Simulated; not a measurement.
# KF (Pm-3m): vibrational entropy S against temperature, fitted and tested on a withheld row

System: KF (Pm-3m), 1 K and 1 F in the cell. Cell as run: a = 3.176, b = 3.176, c = 3.176 Å, angles 90.0, 90.0, 90.0°, 2 atoms. From the study “KF (Pm-3m): phonons and vibrational spectra”.

Method: DFT PBEsol, scalar-relativistic, plane waves, PAW. Settings shared by all rows: cutoff 420 eV, 8×8×8 k-mesh, 4×4×4 q-mesh, fixed occupations. Without the field, the optical modes at Γ form one degenerate level at 147 cm⁻¹. With the macroscopic field of the longitudinal modes the top of the zone-centre spectrum lies at 311 cm⁻¹, against 147 cm⁻¹ without it. These are harmonic frequencies at zero temperature: anharmonic shifts, linewidths and thermal expansion are left out.

Harmonic thermodynamic functions per atom, from the density of states. Interpolated from a 4×4×4 q mesh.

The table, with one value held back:

```
temperature (K)  vibrational entropy S (J/mol-atom/K)
              0                                  0.00
             50                                  3.53
            100                                 11.95
            200                                 25.74
            300                                 35.10
            400                                 42.00
            500                                 47.44
            600                                 51.92
            700                                     ?
            800                                 59.02
            900                                 61.94
           1000                                 64.56
```

Q: Choose a law, fit it, and give the withheld vibrational entropy S (temperature = 700 K).

**Law.** At high temperature the harmonic entropy is S = 3R [ln(T/θ₀) + 1] + b/T², with kθ₀ the geometric mean of ħω, so S − 3R ln T is a straight line in 1/T² (3R = 24.943 J/(mol K), T in K). Only rows from 300 K up are used. In symbols, S − 3R ln T = c0 + c1 (10⁴/T²), with vibrational entropy S in J/mol-atom/K.

**Fit.** Least squares on 7 rows: the means are 0.0399084 for 10⁴/T² and -107.576 for S − 3R ln T; the sums about the means are Sxx = 0.00797109 and Sxy = 0.0452739. So c1 = Sxy/Sxx = 5.6798 and c0 = -107.576 − c1 × 0.0399084 = -107.802.

```
temperature (K)    10⁴/T²  S − 3R ln T  computed     fit  computed − fit
            300   0.11111    -107.1717     35.10  35.101          -0.001
            400    0.0625    -107.4475     42.00  42.000           0.000
            500      0.04    -107.5735     47.44  47.439           0.001
            600  0.027778    -107.6412     51.92  51.917           0.003
            800  0.015625    -107.7169     59.02  59.024          -0.004
            900  0.012346    -107.7349     61.94  61.943          -0.003
           1000      0.01    -107.7429     64.56  64.558           0.002
```

The intercept is 3R (1 − ln θ₀), so θ₀ = exp(1 − c0/3R) = 205 K, or 142 cm⁻¹.

**Prediction.** At temperature = 700 K, 10⁴/T² = 0.020408, the fit gives S − 3R ln T = -107.6861, so the law predicts 55.720 J/mol-atom/K. The computed value is 55.72 J/mol-atom/K, within one unit of its last digit of the prediction. The row lies between fitted rows, so this is an interpolation.

Cost of the run (DFPT phonons and Raman tensors, PBEsol, KF, 2 atoms, k-mesh 8×8×8, cutoff 420 eV, q-mesh 4×4×4): 2.3 min of wall time on 4 threads of Arm Neoverse V2, overloaded host.

[Logs are printed without paths, hosts, clocks, repeated set-up lines and the standing remarks that a program may print on its own settings, such as how far it seeks lower states.]

[Hosts, paths, dates, database ids (printed as entryN), source tags and the programs' standing remarks are cut or masked in the printed files.]
